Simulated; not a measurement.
## A convergence test on Cs2SnI6 (Fm-3m): k mesh of the hybrid

How far can the k mesh of the hybrid be lowered for the gap of Cs2SnI6 (Fm-3m)?

Method: DFT, HSE06, plane waves, PAW, in the unnamed code.

### 1. Starting point

The structure is cubic, space group Fm-3m (No. 225). Conventional cell: a = 11.628 Å, b = 11.628 Å, c = 11.628 Å, α = 90.00°, β = 90.00°, γ = 90.00°. Cs has 12 I at 4.11 Å nearest. Sn has 6 I at 2.85 Å nearest. Nearest to I lie 1 Sn at 2.85 Å and 4 Cs at 4.11 Å. Farther neighbours and most contacts between anions are not listed.

The cell and positions come from the Crystallography Open Database and are kept as given unless a step says otherwise. Spin-orbit coupling is left out unless a step names it. The default PAW set here is soft_2. Its files were made with PBE.

### 2. k mesh of the hybrid: 2×2×2

File input.yaml:

```yaml
crystal:
  lattice:
    - [0.0, 5.8138, 5.8138]
    - [5.8138, 0.0, 5.8138]
    - [5.8138, 5.8138, 0.0]
  atoms:
    - { symbol: Cs, position: [0.25, 0.25, 0.25] }
    - { symbol: Cs, position: [0.75, 0.75, 0.75] }
    - { symbol: Sn, position: [0.0, 0.0, 0.0] }
    - { symbol: I, position: [0.75464, 0.24536, 0.24536] }
    - { symbol: I, position: [0.24536, 0.75464, 0.24536] }
    - { symbol: I, position: [0.24536, 0.75464, 0.75464] }
    - { symbol: I, position: [0.75464, 0.24536, 0.75464] }
    - { symbol: I, position: [0.24536, 0.24536, 0.75464] }
    - { symbol: I, position: [0.75464, 0.75464, 0.24536] }
kpoints:
  mp_grid: { grid: [2, 2, 2] }
  band_path:
    path:
      - [0.0, 0.0, 0.0]
      - [0.5, 0.0, 0.5]
      - [0.625, 0.25, 0.625]
      - [0.375, 0.375, 0.75]
      - [0.5, 0.5, 0.5]
      - [0.5, 0.25, 0.75]
    npoints: 1
hamiltonian:
  xc: hse06
scf:
  occupations: { method: fixed }
  n_extra_bands: 7
output:
  eigenvalues: true
```

Command:

```
$ dft run input.yaml --threads 3 --pin off --max-ram 92160MiB --backend cuda --events-out ev --progress --plain --runs-dir out --devices 1 --max-vram 13GiB
```

Numbers of over 12 decimals in the logs are rounded to 6 here.

What it wrote:

```text
scf.n_extra_bands = 7 over 67 filled bands (N_el = 134.0): the run solves 74 bands
GPUs: using 1 of 1 available (devices: 1).
Engine: dft, x86_64-unknown-linux-gnu
Pseudopotentials: kind: paw
Pseudopotential: Cs, paw, valence charge 9, recommended cutoff 420 eV (normal), Cs.paw
Pseudopotential: Sn, paw, valence charge 14, recommended cutoff 420 eV (normal), Sn.paw
Pseudopotential: I, paw, valence charge 17, recommended cutoff 420 eV (normal), I.paw
Functional definition: HSE06
  parameter a = 0.25
  parameter omega = 0.11/bohr
  exchange = pbe_x - a*pbe_x_sr(omega) + a*exact_x_sr(omega)
  correlation = pbe_c
davidson cushion auto → on  (no smearing: the cushion is to keep the highest requested band from converging to the state above it; pin scf.eigensolver.cushion to override)
device memory: the entry about to start is reckoned to put 4.8 GiB on a device that reports 47.6 GiB free (of which the cap on the GPU budget leaves the run 13.0 GiB)
GPU FFT provider: cuFFT
GPU libraries: cuBLAS 13.8.2, cuFFT 12.4.0, cuSOLVER 12.3.4
Crystal: 9 atoms, lattice volume = 393.016 Å³
Basis set: ecut = 420 eV, 7727 PW (Γ)
Bands: 74, of which v1, the nominal top of the filled ones, is band 67 counted from 1 (66 counted from 0)
Symmetry: 48 space group operations
Space group: Fm-3m (ITA 225), of the structure as read, at distance tolerance 7.3e-5 Å
k-points: 3 of 8
Non-local potential: Cs, projectors of the file, l = 0: 3, l = 1: 2, l = 2: 2, l = 3: 2
Non-local potential: Sn, projectors of the file, l = 0: 2, l = 1: 2, l = 2: 2, l = 3: 2
Non-local potential: I, projectors of the file, l = 0: 2, l = 1: 2, l = 2: 2, l = 3: 2
PAW form: soft (Blöchl's): semilocal exchange-correlation on the pseudo side does not see the compensation charge
PAW frozen core: Cs, regenerated for the run's functional, and the local potential with it (the file was generated under x = pbe(κ = 0.804, μ = 0.219515), c = pbe(β = 0.066725))
PAW frozen core: Sn, regenerated for the run's functional, and the local potential with it (the file was generated under x = pbe(κ = 0.804, μ = 0.219515), c = pbe(β = 0.066725))
PAW frozen core: I, regenerated for the run's functional, and the local potential with it (the file was generated under x = pbe(κ = 0.804, μ = 0.219515), c = pbe(β = 0.066725))
PAW one-centre angular grid: Cs, 194 points (default); XC on 96 Gauss nodes
PAW one-centre angular grid: Sn, 590 points (default); XC on 64 Gauss nodes
PAW one-centre angular grid: I, 590 points (default); XC on 96 Gauss nodes
Initial density: superposition of atomic densities (neutral atoms: chi_scale 0, normalization atom), corrected by the library's trained network
Initial wavefunctions: pseudopotential atomic-orbital guess
GPU buffer pool allocated for 216000 grid points (all kernels)
GPU transforms: local potential and band sums: pruned to the plane-wave sphere, on 54×60×60
Functional: x = pbe(κ = 0.804, μ = 0.219515), c = pbe(β = 0.066725), warm-up for x = pbe(κ = 0.804, μ = 0.219515) + 0.25 (exact − pbe) at short range (hse, ω = 0.207870 Å⁻¹), c = pbe(β = 0.066725); HSE06 as pw.x's `hse` composes it (authors' and Libxc's form: `xc: wpbeh`)
SCF iter   1: F=—  HF=-62451.179320 eV  |F-HF|=—  |Δ(HF+E_count)|=         —  Δρ=9.28e-4  dr2=4.72e-3  ethr=1.77e-3  ⟨swp⟩=14.0  Hψ=914  notcnv=0
preconditioner: auto → none  [insulator: Δε(μ)=0.170 eV  Ē_g=9.236 eV  n_scr=64 (ndim 8)  ℏωp=14.5 eV  f_vac=0.063]
SCF iter   2: F=—  HF=-62451.184255 eV  |F-HF|=—  |Δ(HF+E_count)|=   4.94e-3  Δρ=4.17e-4  dr2=6.81e-4  ethr=3.52e-6  ⟨swp⟩=8.7  Hψ=931  notcnv=0  defer=5
SCF iter   3: F=—  HF=-62451.184854 eV  |F-HF|=—  |Δ(HF+E_count)|=   5.99e-4  Δρ=2.01e-4  dr2=6.27e-4  ethr=5.08e-7  ⟨swp⟩=6.3  Hψ=632  notcnv=0  defer=4
iter 4 solved again at ethr=2.21e-8 eV; its pass at ethr=4.68e-7 eV (dr2=2.96e-5 eV) is discarded
[...]
SCF iter   3: F=—  HF=-62493.801336 eV  |F-HF|=—  |Δ(HF+E_count)|=   1.96e-3  Δρ=6.69e-4  dr2=4.82e-3  ethr=1.37e-8  ⟨swp⟩=8.3  Hψ=1135  notcnv=0
SCF iter   4: F=—  HF=-62493.819345 eV  |F-HF|=—  |Δ(HF+E_count)|=   1.80e-2  Δρ=6.29e-4  dr2=1.80e-3  ethr=1.37e-8  ⟨swp⟩=8.0  Hψ=1163  notcnv=0
SCF iter   5: F=—  HF=-62493.819032 eV  |F-HF|=—  |Δ(HF+E_count)|=   3.13e-4  Δρ=2.56e-4  dr2=3.32e-4  ethr=1.37e-8  ⟨swp⟩=6.0  Hψ=812  notcnv=0
SCF iter   6: F=—  HF=-62493.818987 eV  |F-HF|=—  |Δ(HF+E_count)|=   4.57e-5  Δρ=4.83e-5  dr2=4.21e-5  ethr=1.37e-8  ⟨swp⟩=5.7  Hψ=667  notcnv=0
SCF iter   7: F=—  HF=-62493.819321 eV  |F-HF|=—  |Δ(HF+E_count)|=   3.34e-4  Δρ=5.80e-5  dr2=3.39e-5  ethr=6.87e-9  ⟨swp⟩=5.3  Hψ=831  notcnv=0
SCF iter   8: F=-62493.819312 eV  HF=-62493.819313 eV  |F-HF|=2.11e-7  |Δ(HF+E_count)|=   8.48e-6  Δρ=6.30e-6  dr2=7.62e-7  ethr=6.87e-9  ⟨swp⟩=4.7  Hψ=683  notcnv=0
SCF 2 stopped early in 8 iterations: F = -62493.819312 eV  dr2 = 7.62e-7
  greatest PAW one-centre occupation: 0.999 electrons in one spin orbital (limit 2), on the I atom at site 6 (counted from 0), in its partial waves of l = 2
hybrid outer 1: dexx = +2.052e-2 eV, tail = 1.03e-4 eV
GPU FFT provider: cuFFT
GPU libraries: cuBLAS 13.8.2, cuFFT 12.4.0, cuSOLVER 12.3.4
GPU buffer pool allocated for 216000 grid points (all kernels)
GPU transforms: local potential and band sums: pruned to the plane-wave sphere, on 54×60×60
Exchange kernel: α = 0.2500, screened, ω = 0.2079 Å⁻¹, Wigner–Seitz truncation, v(0) = 1030.4900 eV·Å³, q-mesh 2×2×2, nearest image of the exchange supercell L = 16.44 Å, pair-density grid 30×30×30, without the augmentation charges, whose exchange is taken in its separable form by FFT convolution over the k-point mesh (sized by the pseudopotential files, 45×45×45 at the most), smooth part of the exact exchange by density-matrix convolution in up to 3.16 GiB of GPU memory as planned if the GPU has room (build and FFT work areas not counted)
Frozen-core exchange: fock
SCF iter   1: F=—  HF=-62493.819047 eV  |F-HF|=—  |Δ(HF+E_count)|=         —  Δρ=2.29e-5  dr2=3.32e-6  ethr=3.85e-7  ⟨swp⟩=4.0  Hψ=515  notcnv=0
preconditioner: auto → none  [insulator: Δε(μ)=0.923 eV  Ē_g=10.523 eV  n_scr=64 (ndim 8)  ℏωp=14.5 eV  f_vac=0.069]
iter 2 solved again at ethr=1.87e-10 eV; its pass at ethr=1.94e-9 eV (dr2=2.51e-7 eV) is discarded
SCF iter   2: F=—  HF=-62493.819047 eV  |F-HF|=—  |Δ(HF+E_count)|=   4.90e-7  Δρ=1.09e-5  dr2=3.68e-7  ethr=1.87e-10  ⟨swp⟩=2.7  Hψ=1241  notcnv=0
SCF iter   3: F=-62493.819048 eV  HF=-62493.819048 eV  |F-HF|=2.21e-8  |Δ(HF+E_count)|=   9.68e-7  Δρ=3.72e-6  dr2=4.96e-8  ethr=1.87e-10  ⟨swp⟩=6.3  Hψ=654  notcnv=0
SCF 3 converged in 3 iterations: F = -62493.819048 eV  dr2 = 4.96e-8
hybrid outer 2: dexx = +1.244e-6 eV, tail = 1.38e-7 eV, Δε = 3.01e-3 eV (about 1.85e-4 eV left of the loop's levels)
device memory: the entry about to start is reckoned to put 1.7 GiB on a device that reports 43.1 GiB free (of which the cap on the GPU budget leaves the run 13.0 GiB)
NSCF: frozen V_eff on 6 k-points
hybrid SCF converged: 2 outer / 11 inner (+5 warm-up), last move |dexx| = 1.24e-6 eV, tail = 1.38e-7 eV
Stability not checked: this state was not tested for a lower state beside it, because the functional holds exact exchange (a hybrid, or Hartree-Fock), whose exchange loop this test does not read (fock_operator; see scf.lower_state_search)
Free energy (F): -62493.819048 eV
Frozen-core exchange: fock
Harris-Foulkes:  -62493.819048 eV  (|F-HF|=2.21e-8)
Internal energy: -62493.819048 eV  (E = F + TS)
E sigma→0 (E₀):  -62493.819048 eV
Fermi energy:    3.994712 eV
--- Per-component energies (eV) ---
  E_band       = -2856.928380
  E_kinetic    = 1604.738576
  E_local      = -15382.381607  (includes V_loc(G=0)·N_el)
  E_nonlocal   = -518.272332
  E_hartree    = 7869.505453
  E_xc         = -1199.298712
  E_vxc        = -898.170178  (∫ρ·V_xc dr)
  E_exx        = -370.143750  (= α·E_x^exact, valence–valence)
  E_paw        = -43144.358988  (= ΣΔE_a)
  E_vpaw       = -2661.556125  (= ΣTr[D̂ρ^β])
  E_aug_tail   = -0.000113  (compensation charges beyond the density's cutoff)
  E_ewald      = -11351.405722
  E_core_change = -2.201854  (= ΣΔE_core)
  E_smearing   = -0.000000  (= −TS)
  E_closure    = -0.000000  (closes the sum)
  Σ components = -62493.819048   (vs F -62493.819048, Δ=0.00e0)
--- Band table (eV) ---
  k-point 0: bands = [... 63 lower, 3.5213, 3.9947, 3.9947, 3.9947, 4.9180, 9.0413, 9.0413, 9.0413, ... 3 higher]
  k-point 1: bands = [... 63 lower, 3.5226, 3.5869, 3.7399, 3.7399, 5.9593, 8.4456, 10.2552, 10.2568, ... 3 higher]
  k-point 2: bands = [... 63 lower, 3.2608, 3.2608, 3.4758, 3.9679, 6.3333, 9.5996, 9.5996, 9.7722, ... 3 higher]
```

Wall time 22 s (1 × NVIDIA H100 80GB HBM3 (shared by 6 runs) with 3 threads of AMD EPYC 7R13 (Zen 3), shared host); peak memory 1.4 GiB; 44 s of CPU time.

The column dr2 measures how far the density is from self-consistency, as an energy; F and HF (Harris–Foulkes) agree once it is small.

Numbers from this step:

| Property | Result |
| --- | --- |
| gap | 0.9233 eV |
| valence top at | Γ |
| conduction bottom at | Γ |
| least direct gap | 0.9233 eV |
| exact-exchange fraction | 0.25 |

The gap is direct, at Γ.

### 3. k mesh of the hybrid: 4×4×4

Edit input.yaml of step 2 so:

```diff
@@ -16,3 +16,3 @@
 kpoints:
-  mp_grid: { grid: [2, 2, 2] }
+  mp_grid: { grid: [4, 4, 4] }
   band_path:
```

What it wrote:

```text
[...]
GPUs: using 1 of 1 available (devices: 1).
[...]
GPU FFT provider: cuFFT
GPU libraries: cuBLAS 13.8.2, cuFFT 12.4.0, cuSOLVER 12.3.4
Crystal: 9 atoms, lattice volume = 393.016 Å³
Basis set: ecut = 420 eV, 7727 PW (Γ)
Bands: 74, of which v1, the nominal top of the filled ones, is band 67 counted from 1 (66 counted from 0)
[... 1 set-up line as in the run before ...]
[...]
k-points: 8 of 64
[...]
E sigma→0 (E₀):  -62493.969007 eV
Fermi energy:    3.984585 eV
[...]
--- Band table (eV; the first three rows and the last of 8) ---
  k-point 0: bands = [... 63 lower, 3.5158, 3.9846, 3.9846, 3.9846, 4.9003, 9.0317, 9.0317, 9.0317, ... 3 higher]
  k-point 1: bands = [... 63 lower, 3.5520, 3.8092, 3.8092, 3.8338, 5.4606, 8.7820, 9.6237, 9.6237, ... 3 higher]
  k-point 2: bands = [... 63 lower, 3.5142, 3.5757, 3.7329, 3.7329, 5.9499, 8.4357, 10.2487, 10.2531, ... 3 higher]
  k-point 7: bands = [... 63 lower, 3.2335, 3.4319, 3.5742, 3.5742, 6.3267, 9.5411, 9.7708, 9.7708, ... 3 higher]
[key lines of the parts left out:]
Free energy (F): -62493.969007 eV
```

It took 84 s on 1 × NVIDIA H100 80GB HBM3 (shared by 6 runs) with 3 threads; peak memory 2.3 GiB; 3.1 min of CPU time.

Numbers from this step:

```yaml
gap: 0.9157 eV
valence_top_at: Γ
conduction_bottom_at: Γ
least_direct_gap: 0.9157 eV
```

The gap is 0.916 eV, −0.008 eV from the run before at this level.

### 4. The series

Differences are against the last row; a negative gap means that bands overlap, and a run with a band path holds that path's time. Times are wall times on 1 × NVIDIA H100 80GB HBM3 (shared by 6 runs) with 3 threads of AMD EPYC 7R13 (Zen 3), shared host, good to a factor of about two.

```
k mesh of the hybrid  gap (eV)  direct gap (eV)  gap error (eV)  energy error (meV/atom)  irreducible k  time
               2×2×2     0.923            0.923          +0.008                    +16.7              3  22 s
               4×4×4     0.916            0.916          +0.000                     +0.0              8  84 s
```

### 5. Summary of results

```
2×2×2 : 0.923 eV
4×4×4 : 0.916 eV
```

The gap holds to 0.02 eV from 2×2×2 on, the cheapest setting tried. At 2×2×2 the gap is off by +0.008 eV and the energy by +17 meV/atom. The gap is read over the mesh and added points near the edges, so meshes differ mainly through the density and, for a hybrid, the exchange operator.

[Paths, hosts, dates, memory and timing lines, banners, echoed tables and standing remarks are left out of the program output.]

[Logs are printed without paths, hosts, clocks, repeated set-up lines and the standing remarks that a program may print on its own settings, such as how far it seeks lower states.]

[Runs of the session that timed out or met a known fault of the program may be left out.]

[Cells called generated may have been cut or substituted from an entry of the Crystallography Open Database or the Materials Project.]

[Hosts, paths, dates, database ids (printed as entryN), source tags and the programs' standing remarks are cut or masked in the printed files.]
